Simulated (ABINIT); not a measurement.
# A GW run on PbSe (Clausthalite) in ABINIT, with inputs changed

Aim: change inputs of a GW run on PbSe (Clausthalite) and see what moves.

Program: ABINIT 10.8.3. Level of theory: PBE and many-body steps on it, plane waves. Results are calculated unless marked as measured.

## Step 1: The starting structure

It takes space group Fm-3m (No. 225, cubic). The conventional cell has a = 6.121 Å, b = 6.121 Å, c = 6.121 Å, α = 90.00°, β = 90.00°, γ = 90.00°. Pb has 6 Se at 3.06 Å nearest. Se has 6 Pb at 3.06 Å nearest. Farther neighbours and most contacts between anions are not listed.

The cell and positions come from the Crystallography Open Database and are kept as given unless a step says otherwise. Spin-orbit coupling is left out unless a step names it.

## Step 2: Screening, 4×4×4 mesh, 129 bands, screening to 163.3 eV

This step: ABINIT 10.8.3; RPA screening on PBE, plane waves, norm-conserving pseudopotentials.

The RPA dielectric matrix is built and inverted for each q.

run.abi

```
acell 3*1.0 Angstrom
rprim 
  -0.000000000000 3.060650000000 3.060650000000
  3.060650000000 0.000000000000 3.060650000000
  3.060650000000 3.060650000000 -0.000000000000
ntypat 2
znucl 82 34
natom 2
typat 1 2
xred 
  0.000000000000 0.000000000000 0.000000000000
  0.500000000000 0.500000000000 0.500000000000
pp_dirpath "pseudos"
pseudos "Pb.upf, Se.upf"
ecut 48
ngkpt 4 4 4
nshiftk 1
shiftk 0 0 0
kptopt 1
chksymbreak 0
istwfk *1
occopt 1
irdwfk 1
optdriver 3
nband 129
ecuteps 6
inclvkb 2
awtr 1
symchi 1
indata_prefix "in"
outdata_prefix "out"
tmpdata_prefix "tmp"
```

Launch:

```console
> OMP_NUM_THREADS=1 mpirun -n 8 abinit run.abi > log
```

What it wrote:

```text
.Version 10.8.3 of ABINIT. v10.8.2 released Aug 2026.

 Symmetries : space group Fm -3 m (#225); Bravais cF (face-center cubic)
[... echo of the input left out ...]
== DATASET  1 ==================================================================
-   mpi_nproc: 8, omp_nthreads: 1 (-1 if OMP is not activated)

--- !DatasetInfo
iteration_state: {dtset: 1, }
dimensions: {natom: 2, nkpt: 8, mband: 129, nsppol: 1, nspinor: 1, nspden: 1, mpw: 6183, }
cutoff_energies: {ecut:  48.0, pawecutdg:  -1.0, }
electrons: {nelect:   4.60000000E+01, charge:   0.00000000E+00, occopt:   1.00000000E+00, tsmear:   1.00000000E-02, }

 SCREENING: Calculation of the susceptibility and dielectric matrices

 Based on a program developped by R.W. Godby, V. Olevano, G. Onida, and L. Reining.
 Incorporated in ABINIT by V. Olevano, G.-M. Rignanese, and M. Torrent.
.Using double precision arithmetic ; gwpc =  8

[... cell and pseudopotentials left out ...]
--------------------------------------------------------------------------------

 ==== K-mesh for the wavefunctions ====
 Number of points in the irreducible wedge :     8
[... list of points left out ...]
 Together with 48 symmetry operations and time-reversal symmetry
 yields    64 points in the full Brillouin Zone.

 ==== Q-mesh for the screening function ====
 Number of points in the irreducible wedge :     8
[... list of points left out ...]
 Together with 48 symmetry operations and time-reversal symmetry
 yields    64 points in the full Brillouin Zone.

 setmesh: FFT mesh size selected  =    36x   36x   36
          total number of points  =        46656

 vcoul_init : cutoff-mode = AUXILIARY_FUNCTION
 q-points for optical limit:   1
     1)      0.000010    0.000020    0.000030

- screening: taking advantage of time-reversal symmetry
- Maximum band index for partially occupied states nbvw = 23
- Remaining bands to be divided among processors   nbcw = 106
- Number of bands treated by each node ~13

 Number of electrons calculated from density =   46.0000; Expected =   46.0000
 average of density, n =  0.118875
 r_s =    1.2617
 omega_plasma =   33.2584 [eV]

 calculating chi0 at frequencies [eV] :
  1    0.000000E+00    0.000000E+00
  2    0.000000E+00    3.325835E+01

--------------------------------------------------------------------------------
  q-point number  1        q = ( 0.000000, 0.000000, 0.000000) [r.l.u.]
--------------------------------------------------------------------------------
[... chi0 elements left out ...]
 For q-point:  0.000010 0.000020 0.000030
  dielectric constant = 107.0713
  dielectric constant without local fields = 117.0335

  Average fulfillment of the sum rule on Im[epsilon] for q-point    1 :     52.52  [%]
[... wings left out ...]
  q-point number  2        q = ( 0.250000, 0.000000, 0.000000) [r.l.u.]
--------------------------------------------------------------------------------
[... chi0 elements left out ...]
  Average fulfillment of the sum rule on Im[epsilon] for q-point    2 :     61.81  [%]

 [... 6 further q-points ...]
```

It took 25 s on 8 MPI ranks of AMD EPYC 9R45, shared host; peak memory 3 GiB.

Numbers from this step:

- ε∞ with local fields, on this mesh, along the program's q direction: 107.1
- the same without local fields: 117.0
- plasma frequency: 33.26 eV
- plane waves in the screening matrix: 283

Local fields lower ε∞ by 9 %. The value itself is an artefact of the mesh, where one narrow direct gap carries too much weight.

## Step 3: Base

The self-energy is evaluated for the states that the input lists, and the levels follow from it, in one-shot runs by the linearised quasiparticle equation.

This step: G0W0 on PBE, plane waves, norm-conserving pseudopotentials.

run.abi: that of step 2 with these lines changed.

```diff
@@ -23,8 +23,17 @@
 irdwfk 1
-optdriver 3
+optdriver 4
 nband 129
+gwcalctyp 0
+ecutsigx 48
+symsigma 1
+nkptgw 2
+kptgw 
+  0.5000000000 0.0000000000 0.0000000000
+  0.0000000000 0.0000000000 0.0000000000
+bdgw 
+  21 26
+  21 26
 ecuteps 6
-inclvkb 2
-awtr 1
-symchi 1
+irdscr 1
+ppmodel 1
 indata_prefix "in"
```

What it wrote:

```text
.Version 10.8.3 of ABINIT. v10.8.2 released Aug 2026.

 Symmetries : space group Fm -3 m (#225); Bravais cF (face-center cubic)
[... echo of the input left out ...]
== DATASET  1 ==================================================================
-   mpi_nproc: 8, omp_nthreads: 1 (-1 if OMP is not activated)

--- !DatasetInfo
iteration_state: {dtset: 1, }
dimensions: {natom: 2, nkpt: 8, mband: 129, nsppol: 1, nspinor: 1, nspden: 1, mpw: 6183, }
cutoff_energies: {ecut:  48.0, pawecutdg:  -1.0, }
electrons: {nelect:   4.60000000E+01, charge:   0.00000000E+00, occopt:   1.00000000E+00, tsmear:   1.00000000E-02, }

 SIGMA: Calculation of the GW corrections

 Based on a program developped by R.W. Godby, V. Olevano, G. Onida, and L. Reining.
 Incorporated in ABINIT by V. Olevano, G.-M. Rignanese, and M. Torrent.
.Using double precision arithmetic ; gwpc =  8

[... cell and pseudopotentials left out ...]
--------------------------------------------------------------------------------

 ==== K-mesh for the wavefunctions ====
 Number of points in the irreducible wedge :     8
[... list of points left out ...]
 Together with 48 symmetry operations and time-reversal symmetry
 yields    64 points in the full Brillouin Zone.

 ==== Q-mesh for screening function ====
 Number of points in the irreducible wedge :     8
[... list of points left out ...]
 Together with 48 symmetry operations and time-reversal symmetry
 yields    64 points in the full Brillouin Zone.

 vcoul_init : cutoff-mode = AUXILIARY_FUNCTION
 q-points for optical limit:   1
     1)      0.000010    0.000020    0.000030
 setmesh: FFT mesh size selected  =    54x   54x   54
          total number of points  =       157464

 Number of electrons calculated from density =   46.0000; Expected =   46.0000
 average of density, n =  0.118875
 r_s =    1.2617
 omega_plasma =   33.2584 [eV]

 === KS Band Gaps ===
  >>>> For spin  1
   Minimum direct gap =   0.2959 [eV], located at k-point      :   0.5000  0.0000  0.0000
   Fundamental gap    =   0.2959 [eV], Top of valence bands at :   0.5000  0.0000  0.0000
                                       Bottom of conduction at :   0.5000  0.0000  0.0000
 SIGMA fundamental parameters:
 PLASMON POLE MODEL  1
 number of plane-waves for SigmaX                 6183
 number of plane-waves for SigmaC and W            283
 number of plane-waves for wavefunctions          6183
 number of bands                                   129
 number of independent spin polarizations            1
 number of spinorial components                      1
 number of k-points in IBZ                           8
 number of q-points in IBZ                           8
 number of symmetry operations                      48
 number of k-points in BZ                           64
 number of q-points in BZ                           64
 number of frequencies for dSigma/dE                 9
 frequency step for dSigma/dE [eV]                0.25
 number of omega for Sigma on real axis              0
 max omega for Sigma on real axis  [eV]           0.00
 zcut for avoiding poles [eV]                     0.10

 EPSILON^-1 parameters (SCR file):
 dimension of the eps^-1 matrix on file            283
 dimension of the eps^-1 matrix used               283
 number of plane-waves for wavefunctions          6183
 number of bands                                   129
 number of q-points in IBZ                           8
 number of frequencies                               2
 number of real frequencies                          1
 number of imag frequencies                          1

 matrix elements of self-energy operator (all in [eV])

 Perturbative Calculation

--- !SelfEnergy_ee
iteration_state: {dtset: 1, }
kpoint     : [   0.500,    0.000,    0.000, ]
spin       : 1
KS_gap     :    0.296
QP_gap     :    0.326
Delta_QP_KS:    0.030
data: !SigmaeeData |
     Band     E0 <VxcDFT>   SigX SigC(E0)      Z dSigC/dE  Sig(E)    E-E0       E
       21   5.727 -13.877 -16.260   1.881   0.786  -0.272 -14.272  -0.395   5.332
       22   5.727 -13.877 -16.260   1.881   0.786  -0.272 -14.272  -0.395   5.332
       23   7.196 -14.437 -15.504   0.840   0.798  -0.253 -14.618  -0.181   7.015
       24   7.492 -10.428  -7.248  -3.366   0.813  -0.230 -10.579  -0.151   7.341
       25   8.899 -10.877  -7.330  -3.569   0.811  -0.233 -10.895  -0.018   8.881
       26   8.899 -10.877  -7.330  -3.569   0.811  -0.233 -10.895  -0.018   8.881

--- !SelfEnergy_ee
iteration_state: {dtset: 1, }
kpoint     : [   0.000,    0.000,    0.000, ]
spin       : 1
KS_gap     :    6.592
QP_gap     :    7.186
Delta_QP_KS:    0.594
data: !SigmaeeData |
     Band     E0 <VxcDFT>   SigX SigC(E0)      Z dSigC/dE  Sig(E)    E-E0       E
[...]
24  11.911 -12.072  -7.231  -4.613   0.794  -0.260 -11.891   0.181  12.092
       25  11.911 -12.072  -7.231  -4.613   0.794  -0.260 -11.891   0.181  12.092
       26  11.911 -12.072  -7.231  -4.613   0.794  -0.260 -11.891   0.181  12.092

== END DATASET(S) ==============================================================
================================================================================

 -outvars: echo values of variables after computation  --------
           etotal      0.0000000000E+00
            nband         129
             nkpt           8
          spgroup         225
 [... the other variables as echoed above ...]

 Calculation completed.
```

Run time: 8.9 s. Hardware: 8 MPI ranks; peak memory 2.5 GiB; 69 s of CPU time.

This step gave:

- G0W0 gap on the points computed: 0.3260 eV
- starting gap on the mesh: 0.2961 eV
- k of the valence top: 0.5, 0, 0
- k of the conduction bottom: 0.5, 0, 0
- Z at the valence top: 0.798
- Z at the conduction bottom: 0.813
- least direct G0W0 gap on the computed points: 0.3260 eV

The gap on the mesh goes from 0.30 eV to 0.33 eV, a correction of +0.03 eV.

## Step 4: Smaller part of the screening matrix

run.abi: that of step 3 with these lines changed.

```diff
@@ -35,3 +35,3 @@
   21 26
-ecuteps 6
+ecuteps 1.5
 irdscr 1
```

What it wrote:

```text
.Version 10.8.3 of ABINIT. v10.8.2 released Aug 2026.

 Symmetries : space group Fm -3 m (#225); Bravais cF (face-center cubic)
[... echo of the input left out ...]
== DATASET  1 ==================================================================
-   mpi_nproc: 8, omp_nthreads: 1 (-1 if OMP is not activated)

--- !DatasetInfo
iteration_state: {dtset: 1, }
dimensions: {natom: 2, nkpt: 8, mband: 129, nsppol: 1, nspinor: 1, nspden: 1, mpw: 6183, }
cutoff_energies: {ecut:  48.0, pawecutdg:  -1.0, }
electrons: {nelect:   4.60000000E+01, charge:   0.00000000E+00, occopt:   1.00000000E+00, tsmear:   1.00000000E-02, }

 SIGMA: Calculation of the GW corrections

 Based on a program developped by R.W. Godby, V. Olevano, G. Onida, and L. Reining.
 Incorporated in ABINIT by V. Olevano, G.-M. Rignanese, and M. Torrent.
.Using double precision arithmetic ; gwpc =  8

[... cell and pseudopotentials left out ...]
--------------------------------------------------------------------------------

 ==== K-mesh for the wavefunctions ====
 Number of points in the irreducible wedge :     8
[... list of points left out ...]
 Together with 48 symmetry operations and time-reversal symmetry
 yields    64 points in the full Brillouin Zone.

 ==== Q-mesh for screening function ====
 Number of points in the irreducible wedge :     8
[... list of points left out ...]
 Together with 48 symmetry operations and time-reversal symmetry
 yields    64 points in the full Brillouin Zone.

 vcoul_init : cutoff-mode = AUXILIARY_FUNCTION
 q-points for optical limit:   1
     1)      0.000010    0.000020    0.000030
 setmesh: FFT mesh size selected  =    54x   54x   54
          total number of points  =       157464

 Number of electrons calculated from density =   46.0000; Expected =   46.0000
[...]
number of omega for Sigma on real axis              0
 max omega for Sigma on real axis  [eV]           0.00
 zcut for avoiding poles [eV]                     0.10

 EPSILON^-1 parameters (SCR file):
 dimension of the eps^-1 matrix on file            283
 dimension of the eps^-1 matrix used                27
 number of plane-waves for wavefunctions          6183
 number of bands                                   129
 number of q-points in IBZ                           8
 number of frequencies                               2
 number of real frequencies                          1
 number of imag frequencies                          1

 matrix elements of self-energy operator (all in [eV])

 Perturbative Calculation

--- !SelfEnergy_ee
iteration_state: {dtset: 1, }
kpoint     : [   0.500,    0.000,    0.000, ]
spin       : 1
KS_gap     :    0.296
QP_gap     :    0.019
Delta_QP_KS:   -0.277
data: !SigmaeeData |
     Band     E0 <VxcDFT>   SigX SigC(E0)      Z dSigC/dE  Sig(E)    E-E0       E
       21   5.727 -13.877 -16.260   2.321   0.798  -0.253 -13.926  -0.049   5.678
       22   5.727 -13.877 -16.260   2.321   0.798  -0.253 -13.926  -0.049   5.678
       23   7.196 -14.437 -15.504   1.342   0.810  -0.235 -14.214   0.223   7.419
[...]
--- !SelfEnergy_ee
iteration_state: {dtset: 1, }
kpoint     : [   0.000,    0.000,    0.000, ]
spin       : 1
KS_gap     :    6.592
QP_gap     :    7.061
Delta_QP_KS:    0.469
data: !SigmaeeData |
     Band     E0 <VxcDFT>   SigX SigC(E0)      Z dSigC/dE  Sig(E)    E-E0       E
[...]
25  11.911 -12.072  -7.231  -4.315   0.801  -0.249 -11.651   0.421  12.332
       26  11.911 -12.072  -7.231  -4.315   0.801  -0.249 -11.651   0.421  12.332

== END DATASET(S) ==============================================================
================================================================================

 -outvars: echo values of variables after computation  --------
           etotal      0.0000000000E+00
            nband         129
             nkpt           8
          spgroup         225
 [... the other variables as echoed above ...]

 Calculation completed.
```

Elapsed: 4 s, on 8 MPI ranks; peak memory 2.2 GiB.

Numbers from this step:

* G0W0 gap on the points computed: 0.01900 eV
* starting gap on the mesh: 0.2961 eV
* k of the valence top: 0.5, 0, 0
* k of the conduction bottom: 0.5, 0, 0
* Z at the valence top: 0.81
* Z at the conduction bottom: 0.818
* least direct G0W0 gap on the computed points: 0.01900 eV

## Step 5: Fewer bands in the self-energy

run.abi: that of step 4 with these lines changed.

```diff
@@ -24,3 +24,3 @@
 optdriver 4
-nband 129
+nband 29
 gwcalctyp 0
@@ -35,3 +35,3 @@
   21 26
-ecuteps 1.5
+ecuteps 6
 irdscr 1
```

What it wrote:

```text
.Version 10.8.3 of ABINIT. v10.8.2 released Aug 2026.

 Symmetries : space group Fm -3 m (#225); Bravais cF (face-center cubic)
[... echo of the input left out ...]
== DATASET  1 ==================================================================
-   mpi_nproc: 8, omp_nthreads: 1 (-1 if OMP is not activated)

--- !DatasetInfo
iteration_state: {dtset: 1, }
dimensions: {natom: 2, nkpt: 8, mband: 29, nsppol: 1, nspinor: 1, nspden: 1, mpw: 6183, }
cutoff_energies: {ecut:  48.0, pawecutdg:  -1.0, }
electrons: {nelect:   4.60000000E+01, charge:   0.00000000E+00, occopt:   1.00000000E+00, tsmear:   1.00000000E-02, }

 SIGMA: Calculation of the GW corrections

 Based on a program developped by R.W. Godby, V. Olevano, G. Onida, and L. Reining.
 Incorporated in ABINIT by V. Olevano, G.-M. Rignanese, and M. Torrent.
.Using double precision arithmetic ; gwpc =  8

[... cell and pseudopotentials left out ...]
--------------------------------------------------------------------------------

 ==== K-mesh for the wavefunctions ====
 Number of points in the irreducible wedge :     8
[... list of points left out ...]
 Together with 48 symmetry operations and time-reversal symmetry
 yields    64 points in the full Brillouin Zone.

 ==== Q-mesh for screening function ====
 Number of points in the irreducible wedge :     8
[... list of points left out ...]
 Together with 48 symmetry operations and time-reversal symmetry
 yields    64 points in the full Brillouin Zone.

 vcoul_init : cutoff-mode = AUXILIARY_FUNCTION
 q-points for optical limit:   1
     1)      0.000010    0.000020    0.000030
 setmesh: FFT mesh size selected  =    54x   54x   54
          total number of points  =       157464

 Number of electrons calculated from density =   46.0000; Expected =   46.0000
[...]
number of omega for Sigma on real axis              0
 max omega for Sigma on real axis  [eV]           0.00
 zcut for avoiding poles [eV]                     0.10

 EPSILON^-1 parameters (SCR file):
 dimension of the eps^-1 matrix on file            283
 dimension of the eps^-1 matrix used               283
 number of plane-waves for wavefunctions          6183
 number of bands                                   129
 number of q-points in IBZ                           8
 number of frequencies                               2
 number of real frequencies                          1
 number of imag frequencies                          1

 matrix elements of self-energy operator (all in [eV])

 Perturbative Calculation

--- !SelfEnergy_ee
iteration_state: {dtset: 1, }
kpoint     : [   0.500,    0.000,    0.000, ]
spin       : 1
KS_gap     :    0.296
QP_gap     :   -0.032
Delta_QP_KS:   -0.328
data: !SigmaeeData |
     Band     E0 <VxcDFT>   SigX SigC(E0)      Z dSigC/dE  Sig(E)    E-E0       E
       21   5.727 -13.877 -16.260   3.638   0.806  -0.240 -12.865   1.012   6.738
       22   5.727 -13.877 -16.260   3.638   0.806  -0.240 -12.865   1.012   6.738
       23   7.196 -14.437 -15.504   2.688   0.820  -0.219 -13.108   1.329   8.525
[...]
--- !SelfEnergy_ee
iteration_state: {dtset: 1, }
kpoint     : [   0.000,    0.000,    0.000, ]
spin       : 1
KS_gap     :    6.592
QP_gap     :    7.520
Delta_QP_KS:    0.928
data: !SigmaeeData |
     Band     E0 <VxcDFT>   SigX SigC(E0)      Z dSigC/dE  Sig(E)    E-E0       E
[...]
25  11.911 -12.072  -7.231  -2.535   0.824  -0.213 -10.171   1.901  13.812
       26  11.911 -12.072  -7.231  -2.535   0.824  -0.213 -10.171   1.901  13.812

== END DATASET(S) ==============================================================
================================================================================

 -outvars: echo values of variables after computation  --------
           etotal      0.0000000000E+00
            nband          29
             nkpt           8
          spgroup         225
 [... the other variables as echoed above ...]

 Calculation completed.
```

Run time: 4.8 s. Hardware: 8 MPI ranks; peak memory 2.2 GiB; 36 s of CPU time.

Numbers from this step:

```
G0W0 gap on the points computed              : -0.03200 eV
starting gap on the mesh                     : 0.2961 eV
k of the valence top                         : 0.5, 0, 0
k of the conduction bottom                   : 0.5, 0, 0
Z at the valence top                         : 0.82
Z at the conduction bottom                   : 0.832
least direct G0W0 gap on the computed points : -0.03200 eV
```

[end of part 1 of 2]

[Paths, hosts, dates, memory and timing lines, banners, echoed tables and standing remarks are left out of the program output.]

[Logs are printed without paths, hosts, clocks, repeated set-up lines and the standing remarks that a program may print on its own settings, such as how far it seeks lower states.]

[Runs of the session that timed out or met a known fault of the program may be left out.]

[Hosts, paths, dates, database ids (printed as entryN), source tags and the programs' standing remarks are cut or masked in the printed files.]

[G0W0 gaps are taken among the corrected bands and points alone; a level outside them can change the order at an edge.]

[Where the unnamed code stands beside ABINIT at settings called matched, ABINIT's density can come from a denser mesh and the files from another edition; pairs whose starting gaps differed by over 0.03 eV were left out, so agreement reads better than it is.]
